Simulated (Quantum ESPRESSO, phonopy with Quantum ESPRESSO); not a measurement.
# ZrO2 (Cubic zirconia): two roads to the force constants

Do displaced supercells give the phonons of ZrO2 (Cubic zirconia) that linear response gives?

Main program and level: Quantum ESPRESSO 7.5; DFT LDA, scalar-relativistic, plane waves, PseudoDojo norm-conserving pseudopotentials.

Most raw output is cut from this account.

The database entry behind the starting cell differs from later determinations by our own check (about 0.5 % short), so it need not match the best structure at ambient conditions.

## (1) Set-up

It takes space group Fm-3m (No. 225, cubic). Conventional cell: a = 5.070 Å, b = 5.070 Å, c = 5.070 Å, α = 90.00°, β = 90.00°, γ = 90.00°. Zr has 8 O at 2.20 Å nearest. Nearest to O lie 4 Zr at 2.20 Å. Farther neighbours and most contacts between anions are not listed.

## (2) A first look

A cheap run with smearing and empty bands tells whether the crystal has a gap, which decides between fixed occupations and smearing later on.

Input file probe.in:

```
&CONTROL
  calculation = 'scf'
  prefix      = 'x'
  outdir      = './tmp'
  pseudo_dir  = './pseudo'
  tprnfor     = .true.
  tstress     = .true.
  verbosity   = 'high'
/
&SYSTEM
  ibrav       = 2
  celldm(1)   = 9.58091145
  nat         = 3
  ntyp        = 2
  ecutwfc     = 84.0
  occupations = 'smearing'
  smearing    = 'gaussian'
  degauss     = 0.01
/
&ELECTRONS
  conv_thr         = 1.0d-07
  mixing_beta      = 0.7
  electron_maxstep = 100
/
ATOMIC_SPECIES
 Zr     91.2240  Zr.upf
 O      15.9990  O.upf
ATOMIC_POSITIONS crystal
 Zr     0.000000000   0.000000000   0.000000000
 O      0.750000000   0.750000000   0.750000000
 O      0.250000000   0.250000000   0.250000000
K_POINTS automatic
 6 6 6 0 0 0
```

Launch:

```sh
> OMP_NUM_THREADS=1 mpirun -n 4 pw.x -nk 4 -in probe.in > probe.out
```

Run time: 2.4 s. Hardware: 4 MPI ranks of AMD EPYC 9R45 (Zen 5), shared host.

This step gave:

| Item | Value |
| --- | --- |
| volume per atom | 10.86 Å³ |
| pressure | -7.007 GPa |
| gap on the k-mesh | 3.286 eV |

A gap of 3.3 eV opens on this mesh, so the crystal is taken as an insulator; the start stands at -7.0 GPa.

## (3) Relaxing the cell and atoms

The relaxation runs at a cutoff a fifth above that of the response, since stress converges more slowly with the basis than frequencies do. Forces and stress are brought to rest with tight thresholds.

Input file relax.in:

```
&CONTROL
  calculation   = 'vc-relax'
  prefix        = 'x'
  outdir        = './tmp'
  pseudo_dir    = './pseudo'
  tprnfor       = .true.
  tstress       = .true.
  forc_conv_thr = 2.0d-05
  etot_conv_thr = 1.0d-07
  nstep         = 40
/
&SYSTEM
  ibrav       = 2
  celldm(1)   = 9.58091145
  nat         = 3
  ntyp        = 2
  ecutwfc     = 101
  occupations = 'fixed'
  nbnd        = 14
/
&ELECTRONS
  conv_thr         = 1.0d-11
  mixing_beta      = 0.7
  electron_maxstep = 100
/
&IONS
/
&CELL
  press_conv_thr = 0.2
/
ATOMIC_SPECIES
 Zr     91.2240  Zr.upf
 O      15.9990  O.upf
ATOMIC_POSITIONS crystal
 Zr     0.000000000   0.000000000   0.000000000
 O      0.750000000   0.750000000   0.750000000
 O      0.250000000   0.250000000   0.250000000
K_POINTS automatic
 8 8 8 0 0 0
```

Launch:

```sh
> OMP_NUM_THREADS=1 mpirun -n 4 pw.x -nk 4 -in relax.in > relax.out
```

Elapsed: 24 s, on 4 MPI ranks.

The steps of the relaxation:

```csv
step,energy less that of the first step (eV),largest force (eV/Å),pressure (GPa),volume (Å³)
1,0.0000,0.0000,-6.96,32.58
2,-0.0174,0.0000,2.35,31.44
3,-0.0194,0.0000,-0.10,31.72
4,-0.0194,0.0000,0.00,31.71
5,-0.0194,0.0000,0.00,31.71
6,-0.0194,0.0000,0.00,31.71
```

| conventional cell, symmetrised | before | after | change |
| --- | --- | --- | --- |
| a (Å) | 5.070 | 5.024 | -0.9 % |
| b (Å) | 5.070 | 5.024 | -0.9 % |
| c (Å) | 5.070 | 5.024 | -0.9 % |
| volume (Å³/atom) | 10.86 | 10.57 | -2.7 % |

The relaxed structure:

```cif
data_structure
_symmetry_space_group_name_H-M 'P 1'
_symmetry_Int_Tables_number 1
_cell_length_a 3.5527
_cell_length_b 3.5527
_cell_length_c 3.5527
_cell_angle_alpha 60.000
_cell_angle_beta 60.000
_cell_angle_gamma 60.000
_cell_volume 31.71
loop_
_atom_site_label
_atom_site_type_symbol
_atom_site_fract_x
_atom_site_fract_y
_atom_site_fract_z
_atom_site_occupancy
Zr1 Zr 0.00000 0.00000 0.00000 1
O2 O 0.75000 0.75000 0.75000 1
O3 O 0.25000 0.25000 0.25000 1
```

The last row of the table of steps is pw.x's closing run on a basis chosen anew for the final cell, so its energy can jump.

This step gave:

```
volume per atom   : 10.57 Å³
pressure          : 0.001 GPa
gap on the k-mesh : 3.358 eV
```

The volume changes by -2.7 % from the cell with which this run began.

## (4) Self-consistent run for the response

Perturbation theory inherits every error of the wavefunctions, so the threshold is set near the limit of the arithmetic. With a gap, occupations are fixed, which also allows the response to an electric field.

Input file scf.in:

```
&CONTROL
  calculation = 'scf'
  prefix      = 'x'
  outdir      = './tmp'
  pseudo_dir  = './pseudo'
  tprnfor     = .true.
  tstress     = .true.
/
&SYSTEM
  ibrav       = 2
  celldm(1)   = 9.49455726
  nat         = 3
  ntyp        = 2
  ecutwfc     = 84.0
  occupations = 'fixed'
  nbnd        = 14
/
&ELECTRONS
  conv_thr         = 1.0d-12
  mixing_beta      = 0.7
  electron_maxstep = 100
/
ATOMIC_SPECIES
 Zr     91.2240  Zr.upf
 O      15.9990  O.upf
ATOMIC_POSITIONS crystal
 Zr     0.000000000   0.000000000   0.000000000
 O      0.750000000   0.750000000   0.750000000
 O      0.250000000   0.250000000   0.250000000
K_POINTS automatic
 8 8 8 0 0 0
```

Launch:

```sh
> OMP_NUM_THREADS=1 mpirun -n 4 pw.x -nk 4 -in scf.in > scf.out
```

Wall time 4.4 s (4 MPI ranks); 17 s of CPU time.

This step gave:

- pressure: -0.04300 GPa

The cell stands at -0.043 GPa, close enough for phonons.

## (5) Linear response on the mesh

Linear response treats each wavevector in the unit cell, with no supercell; the 2×2×2 mesh fixes the range of the force constants to be had.

Input file ph.in:

```
phonons
&INPUTPH
  prefix = 'x'
  outdir = './tmp'
  fildyn = 'x.dyn'
  tr2_ph = 1.0d-18
  epsil  = .true.
  ldisp  = .true.
  nq1    = 2
  nq2    = 2
  nq3    = 2
/
```

Launch:

```sh
> OMP_NUM_THREADS=1 mpirun -n 4 ph.x -nk 4 -in ph.in > ph.out
```

Run time: 3.9 min. Hardware: 4 MPI ranks.

This step gave:

* miss of the charge sum rule: 2.10e-4 e
* largest acoustic frequency at the zone centre before the sum rule: 1.3 cm⁻¹
* highest optical zone-centre mode (no LO-TO term): 582.8 cm⁻¹
* lowest optical zone-centre mode: 265 cm⁻¹
* mean high-frequency dielectric constant: 5.770
* largest Born charge in size (third of the trace): 5.742 e
* lowest mode on the q mesh (acoustic ones at the zone centre apart): -190.5 cm⁻¹

Frequencies (cm⁻¹) at each irreducible wavevector; negative means imaginary. Frequencies by wavevector:

```csv
q (fractions),star,mode 1,mode 2,mode 3,mode 4,mode 5,mode 6,mode 7,mode 8,mode 9
0 0 0,1,1.3,1.3,1.3,265,265,265,582.8,582.8,582.8
0 0 -0.5,4,127.5,127.5,268.4,409.9,409.9,517.1,517.6,517.6,595.9
0 -0.5 -0.5,3,-190.5,139.8,139.8,321,321,360.2,564.5,564.5,694.5
```

Born charge (rows field, columns displacement), before the sum rule (e), principal values of the symmetric part by kind of site:

```
atom  atoms with these values    low  middle   high   mean
 Zr1                        1   5.74    5.74   5.74   5.74
  O2                        2  -2.87   -2.87  -2.87  -2.87
```

In full for O2:

```
-2.87  0.00  0.00
 0.00 -2.87  0.00
 0.00  0.00 -2.87
```

High-frequency dielectric tensor:

```
5.77 0.00 0.00
0.00 5.77 0.00
0.00 0.00 5.77
```

The acoustic modes at Γ come out as far as 1.3 cm⁻¹ from zero, where they should vanish, a small numerical error; the Born charges miss their sum rule by 2.1e-4 e, which is good.

## (6) Force constants in real space

The dynamical matrices of the mesh are Fourier-transformed to force constants in real space, after the long-range dipole part is taken out.

Input file q2r.in:

```
&INPUT
  fildyn = 'x.dyn'
  zasr   = 'crystal'
  flfrc  = 'x.fc'
/
```

Launch:

```sh
> q2r.x < q2r.in > q2r.out
```

Elapsed: 0.62 s, on 1 thread.

## (7) Dispersion

From the force constants any wavevector is cheap; points of the mesh come back as solved, but for the sum rule and, in polar crystals, the LO-TO term at Γ; the rest is interpolation.

Input file matdyn.in:

```
&INPUT
  asr              = 'crystal'
  flfrc            = 'x.fc'
  flfrq            = 'x.freq'
  flvec            = 'x.modes'
  q_in_band_form   = .true.
  q_in_cryst_coord = .true.
/
8
  0.0000000   0.0000000   0.0000000  12  ! GAMMA
  0.0000000   0.5000000   0.5000000  12  ! X
 -0.0000000   0.6250000   0.3750000   1  ! U
 -0.3750000   0.3750000  -0.0000000  12  ! K
  0.0000000   0.0000000   0.0000000  12  ! GAMMA
  0.0000000   0.5000000  -0.0000000  12  ! L
 -0.2500000   0.5000000   0.2500000  12  ! W
  0.0000000   0.5000000   0.5000000   1  ! X
```

Launch:

```sh
> matdyn.x -in matdyn.in > matdyn.out
```

Elapsed: 0.61 s, on 1 thread.

Numbers from this step:

```yaml
lowest_frequency_on_the_path: -190.5 cm⁻¹
```

Matdyn.x, sum rule crystal. Phonon branches along the path, in cm⁻¹:

```csv
point,branch 1,branch 2,branch 3,branch 4,branch 5,branch 6,branch 7,branch 8,branch 9
Γ,0,0,0,265,265,583,583,583,667
halfway,105,105,262,298,298,401,580,580,682
X,-190,140,140,321,321,360,564,564,694
halfway,-154,141,162,327,329,352,561,568,686
U,88,142,206,304,353,366,547,579,664
jump to K,88,142,206,304,353,366,547,579,664
halfway,133,135,224,287,414,494,500,594,633
Γ,0,0,0,265,265,583,583,583,667
halfway,113,113,191,347,347,546,546,550,633
L,128,128,268,410,410,517,518,518,596
halfway,138,206,262,313,323,456,504,610,617
W,144,197,207,262,262,474,474,632,635
halfway,-110,142,182,294,329,380,542,586,677
X,-190,140,140,321,321,360,564,564,694
```

The path dips to 191i cm⁻¹.

## (8) Sums over the zone

Sums over the zone need many more wavevectors than were solved, so the interpolation is sampled on a dense mesh.

Input file matdyn.in:

```
&INPUT
  asr    = 'crystal'
  flfrc  = 'x.fc'
  dos    = .true.
  fldos  = 'x.dos'
  nk1    = 16
  nk2    = 16
  nk3    = 16
  deltaE = 1.0
/
```

Launch:

```sh
> matdyn.x -in matdyn.in > matdyn.out
```

It took 13 s on 1 thread.

Numbers from this step:

```
share of modes beyond 3i cm⁻¹ on the dense interpolated mesh : 0.0057
```

The phonon density of states has structure finer than the step of the table below, so its rows give means over 20 cm⁻¹, whole bins alone (the curve runs from -191 to 694 cm⁻¹). Peaks (cm⁻¹: height): total 139.5: 0.0594, 264.5: 0.0278, 304.5: 0.0241, 579.5: 0.0381; O 309.5: 0.0174, 579.5: 0.0379; Zr 139.5: 0.0583, 264.5: 0.0206.

Tetrahedra. Table of phonon density of states by wavenumber; means over each step; values in 1/cm⁻¹/cell:

```csv
wavenumber (cm⁻¹),total,O,Zr
-180,7.7e-5,7.7e-5,0
-160,2.7e-4,2.7e-4,0
-140,3.2e-4,3.2e-4,0
-120,3.2e-4,3.2e-4,0
-100,2.8e-4,2.8e-4,0
-80,2.7e-4,2.7e-4,4.0e-6
-60,2.7e-4,2.6e-4,1.0e-5
-40,2.9e-4,2.8e-4,1.7e-5
-20,3.2e-4,2.9e-4,2.7e-5
0,3.5e-4,3.0e-4,4.3e-5
20,4.1e-4,3.2e-4,8.0e-5
40,7.0e-4,4.0e-4,3.1e-4
60,0.00140,5.4e-4,8.6e-4
80,0.00300,8.0e-4,0.00220
100,0.00694,0.00117,0.00576
120,0.0210,0.00158,0.0194
140,0.0377,0.00123,0.0364
160,0.0118,0.00165,0.0102
180,0.0115,0.00245,0.00907
200,0.0118,0.00305,0.00873
220,0.00997,0.00297,0.00700
240,0.0126,0.00456,0.00802
260,0.0214,0.00668,0.0148
280,0.0158,0.00844,0.00734
300,0.0226,0.0159,0.00670
320,0.0206,0.0160,0.00461
340,0.0136,0.0117,0.00188
360,0.0131,0.0113,0.00176
380,0.0119,0.0114,5.3e-4
400,0.0122,0.0119,3.2e-4
420,0.00912,0.00892,2.1e-4
440,0.0103,0.0100,2.4e-4
460,0.00895,0.00876,2.0e-4
480,0.00441,0.00433,8.3e-5
500,0.0115,0.0114,4.6e-5
520,0.0157,0.0157,2.8e-5
540,0.0136,0.0135,3.8e-5
560,0.0155,0.0154,7.8e-5
580,0.0286,0.0285,1.2e-4
600,0.0189,0.0187,2.3e-4
620,0.0158,0.0153,5.8e-4
640,0.0151,0.0142,9.3e-4
660,0.0126,0.0115,0.00108
680,0.00680,0.00652,2.8e-4
```

## (9) Zone-centre analysis

A rigid shift of the crystal must cost nothing, but grids and finite bases break this; the acoustic sum rule is imposed before the matrix is diagonalised again. With Born charges the intensities follow, and the static dielectric tensor.

Input file dynmat.in:

```
&INPUT
  fildyn = 'x.dyn1'
  asr    = 'simple'
  fileig = 'dynmat.eig'
  lperm  = .true.
/
```

Launch:

```sh
> dynmat.x -in dynmat.in > dynmat.out
```

Wall time 0.61 s (1 thread).

This step gave:

```yaml
lowest_optical_zone_centre_mode: 265.0 cm⁻¹
mean_static_dielectric_constant: 36.53
```

Unit eigenvectors of the mass-weighted matrix after the sum rule; no LO-TO term. Modes at Γ, with each element's share of the kinetic energy:

| mode | frequency (cm⁻¹) | symmetry | Zr % | O % |
| --- | --- | --- | --- | --- |
| 1 | 0.0 | acoustic | 74 | 26 |
| 2 | 0.0 | acoustic | 74 | 26 |
| 3 | 0.0 | acoustic | 74 | 26 |
| 4 | 265.0 | T1u | 26 | 74 |
| 5 | 265.0 | T1u | 26 | 74 |
| 6 | 265.0 | T1u | 26 | 74 |
| 7 | 582.8 | T2g | 0 | 100 |
| 8 | 582.8 | T2g | 0 | 100 |
| 9 | 582.8 | T2g | 0 | 100 |

Displacements in mode 5 (265.0 cm⁻¹), the largest set to 1:
```
Zr1  0.03 -0.35  0.16
O2  -0.08  1.00 -0.45
O3  -0.08  1.00 -0.45
```

Displacements in mode 9 (582.8 cm⁻¹), the largest set to 1:
```
Zr1  0.00  0.00  0.00
O2   0.00  0.00  1.00
O3   0.00  0.00 -1.00
```

Degenerate modes summed, no LO-TO term. Infrared lines, with heights relative to the strongest:

```csv
position (cm⁻¹),lines merged,label,"IR intensity, relative"
265,3,T1u,100
583,3,T2g,0.0
```

Static dielectric tensor (ions relaxed, fixed cell):

```
36.53  0.00  0.00
 0.00 36.53  0.00
 0.00  0.00 36.53
```

The rule moves no optical mode by more than 0.1 cm⁻¹.

## (10) Sum rules set otherwise (asr crystal)

The rule can be imposed in more than one way; the choices should agree where the raw error is small.

Input file dynmat.in:

```
&INPUT
  fildyn = 'x.dyn1'
  asr    = 'crystal'
  fileig = 'dynmat.eig'
  lperm  = .true.
/
```

Launch:

```sh
> dynmat.x -in dynmat.in > dynmat.out
```

Wall time 0.58 s (1 thread).

Zone-centre frequencies as printed; negative means imaginary. Modes:

```
mode  frequency (cm⁻¹)
   1                 0
   2                 0
   3                 0
   4               265
   5               265
   6               265
   7             582.8
   8             582.8
   9             582.8
```

Against the first rule no mode moves by more than 0.1 cm⁻¹.

## (11) Sum rules set otherwise: a sum rule for molecules or wires on a crystal

This rule also removes rotations, which suits wires and not a crystal; it is tried to see the harm.

Input file dynmat.in:

```
&INPUT
  fildyn = 'x.dyn1'
  asr    = 'one-dim'
  fileig = 'dynmat.eig'
  lperm  = .true.
/
```

Launch:

```sh
> dynmat.x -in dynmat.in > dynmat.out
```

It took 0.58 s on 1 thread.

The run ended normally, but on settings that are not sound.

The fault: a sum rule for molecules or wires on a crystal; 1 optical mode is projected out to zero frequency, as if it were a rotation, and the static dielectric tensor is spoilt.

For a crystal the rule has to be 'simple' or 'crystal'.

Zone-centre frequencies as printed; negative means imaginary. Modes:

```
mode  frequency (cm⁻¹)
   1                 0
   2                 0
   3                 0
   4                 0
   5               265
   6               265
   7             446.6
   8             582.8
   9             582.8
```

## (12) The LO-TO splitting (1 0 0)

A longitudinal polar mode sets up a macroscopic field that stiffens it; the term hangs on the direction from which q goes to zero.

Input file dynmat.in:

```
&INPUT
  fildyn = 'x.dyn1'
  asr    = 'simple'
  fileig = 'dynmat.eig'
  q(1)   = 1.0
  q(2)   = 0.0
  q(3)   = 0.0
/
```

Launch:

```sh
> dynmat.x -in dynmat.in > dynmat.out
```

The job ended after 0.59 s (1 thread).

Numbers from this step:

```
highest mode moved by the LO-TO term : 666.7 cm⁻¹
```

Zone-centre frequencies as printed; negative means imaginary. Modes:

```csv
mode,frequency (cm⁻¹)
1,0
2,0
3,0
4,265
5,265
6,582.8
7,582.8
8,582.8
9,666.7
```

The field moves one mode, from 265 to 667 cm⁻¹; the others stay.

## (13) The dispersion under another sum rule (asr simple)

The sum rule corrects the force constants themselves, so it can shift branches at any wavevector, low ones most.

Input file matdyn.in:

```
&INPUT
  asr              = 'simple'
  flfrc            = 'x.fc'
  flfrq            = 'x.freq'
  flvec            = 'x.modes'
  q_in_band_form   = .true.
  q_in_cryst_coord = .true.
/
8
  0.0000000   0.0000000   0.0000000   8  ! GAMMA
  0.0000000   0.5000000   0.5000000   8  ! X
 -0.0000000   0.6250000   0.3750000   1  ! U
 -0.3750000   0.3750000  -0.0000000   8  ! K
  0.0000000   0.0000000   0.0000000   8  ! GAMMA
  0.0000000   0.5000000  -0.0000000   8  ! L
 -0.2500000   0.5000000   0.2500000   8  ! W
  0.0000000   0.5000000   0.5000000   1  ! X
```

Launch:

```sh
> matdyn.x -in matdyn.in > matdyn.out
```

It took 0.62 s on 1 thread.

This step gave:

| Property | Result |
| --- | --- |
| lowest frequency on the path | -190.6 cm⁻¹ |

At the labelled points the branches move by no more than 0.2 cm⁻¹.

## (14) Forces on displaced supercells

Forces on all atoms of a supercell with one atom moved give a row of the force constants; symmetry keeps the number of cells small.

phonopy's generate_displacements, with the cell and distance of the script printed below, gave the displaced supercells; each was written as a pw.x input.

Input file disp-001.in:

```
&CONTROL
  calculation = 'scf'
  prefix      = 'x'
  outdir      = './tmp'
  pseudo_dir  = './pseudo'
  tprnfor     = .true.
/
&SYSTEM
  ibrav       = 0
  nat         = 24
  ntyp        = 2
  ecutwfc     = 84.0
  occupations = 'fixed'
  nbnd        = 98
/
&ELECTRONS
  conv_thr         = 1.0d-10
  mixing_beta      = 0.7
  electron_maxstep = 100
/
ATOMIC_SPECIES
 Zr     91.2240  Zr.upf
 O      15.9990  O.upf
CELL_PARAMETERS angstrom
    -5.024303329    0.000000000    5.024303329
     0.000000000    5.024303329    5.024303329
    -5.024303329    5.024303329    0.000000000
ATOMIC_POSITIONS crystal
 Zr     0.002814746   0.000000000   0.000000000
 Zr     0.500000000   0.000000000   0.000000000
 Zr     0.000000000   0.500000000   0.000000000
 Zr     0.500000000   0.500000000   0.000000000
 Zr     0.000000000   0.000000000   0.500000000
 Zr     0.500000000   0.000000000   0.500000000
 Zr     0.000000000   0.500000000   0.500000000
 Zr     0.500000000   0.500000000   0.500000000
 O      0.375000000   0.375000000   0.375000000
 O      0.875000000   0.375000000   0.375000000
 O      0.375000000   0.875000000   0.375000000
 O      0.875000000   0.875000000   0.375000000
 O      0.375000000   0.375000000   0.875000000
 O      0.875000000   0.375000000   0.875000000
 O      0.375000000   0.875000000   0.875000000
 O      0.875000000   0.875000000   0.875000000
 O      0.125000000   0.125000000   0.125000000
 O      0.625000000   0.125000000   0.125000000
 O      0.125000000   0.625000000   0.125000000
 O      0.625000000   0.625000000   0.125000000
 O      0.125000000   0.125000000   0.625000000
 O      0.625000000   0.125000000   0.625000000
 O      0.125000000   0.625000000   0.625000000
 O      0.625000000   0.625000000   0.625000000
K_POINTS automatic
 4 4 4 0 0 0
```

Launch:

```sh
> OMP_NUM_THREADS=1 pw.x -in disp-001.in > disp-001.out
```

It took 17 min on 1 thread.

This step gave:

| Item | Value |
| --- | --- |
| gap on the k-mesh | 3.357 eV |

## (15) Displaced cells

disp-002.in, as its differences from disp-001.in of step 14:

```diff
@@ -28,3 +28,3 @@
 ATOMIC_POSITIONS crystal
- Zr     0.002814746   0.000000000   0.000000000
+ Zr     0.000000000   0.000000000   0.000000000
  Zr     0.500000000   0.000000000   0.000000000
@@ -36,3 +36,3 @@
  Zr     0.500000000   0.500000000   0.500000000
- O      0.375000000   0.375000000   0.375000000
+ O      0.377814746   0.375000000   0.375000000
  O      0.875000000   0.375000000   0.375000000
```

Launch:

```sh
> OMP_NUM_THREADS=1 pw.x -in disp-002.in > disp-002.out
```

Run time: 21 min. Hardware: 1 thread.

Read from the output:

```yaml
gap_on_the_k_mesh: 3.355 eV
```

[end of part 1 of 2]

[Host names and launcher messages were left out of these logs when they were recorded.]

[Logs are printed without paths, hosts, clocks, repeated set-up lines and the standing remarks that a program may print on its own settings, such as how far it seeks lower states.]

[Hosts, paths, dates, database ids (printed as entryN), source tags and the programs' standing remarks are cut or masked in the printed files.]
